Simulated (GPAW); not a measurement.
A 8-layer slab of Ba(100) in an electric field. The cell holds 8 atoms: 8 Ba. Its edges and angles: a = 5.020 Å, b = 5.020 Å, c = 35.570 Å, α = 90.0°, β = 90.0°, γ = 90.0°. Vacuum lies along c. The calculation used GPAW, PAW setups; slab in vacuum (and 2 further levels or steps) in GPAW 26.7.0, with mode pw, cutoff 400 eV, PBE, k mesh (6, 6), fermi-dirac smearing, smearing width 0.1 eV, nbands 160, dipole on, probe 6.8 Å in one of its runs. The work function, both faces is 2.36 eV and the dipole along the normal is 5.6e-4 e Å. The induced dipole per field is 3.21 e Å per V/Å. The out-of-plane polarisability per area, α/(ε0 A) is 23.0 Å. It took 10 runs, 90 min in all on 1 thread of Intel Xeon 6975P-C (Granite Rapids), shared host (the runs of this entry). The field induces 3.21 e Å per V/Å, a polarisable thickness α/(ε0 A) of 23.0 Å beside 17.6 Å between the outermost nuclei. A perfect conductor would give the distance between its two image planes; a dielectric of thickness t gives t(1 - 1/ε). The measured value for polycrystalline Ba, which weights the faces of low work function, is 2.53 eV (as compiled in "Anisotropic work function of elemental crystals", 2019, arxiv:1902.07811); the relaxed upper face lies 0.17 eV under it with PBE. Measured work functions scatter by a tenth of an eV or more between methods. The in-plane lattice was kept as typed, which isn't the functional's own and leaves some strain; spin-orbit coupling and temperature are left out.

```
Ba
1.0
     5.02000    0.00000    0.00000
     0.00000    5.02000    0.00000
     0.00000    0.00000   35.57000
Ba
8
Cartesian
  2.5100 2.5100 9.0000
  0.0000 0.0000 11.5100
  2.5100 2.5100 14.0200
  0.0000 0.0000 16.5300
  2.5100 2.5100 19.0337
  0.0000 0.0000 21.5796
  2.5100 2.5100 24.0079
  0.0000 0.0000 26.6036
```

[Logs are printed without paths, hosts, clocks, repeated set-up lines and the standing remarks that a program may print on its own settings, such as how far it seeks lower states.]

[Hosts, paths, dates, database ids (printed as entryN), source tags and the programs' standing remarks are cut or masked in the printed files.]
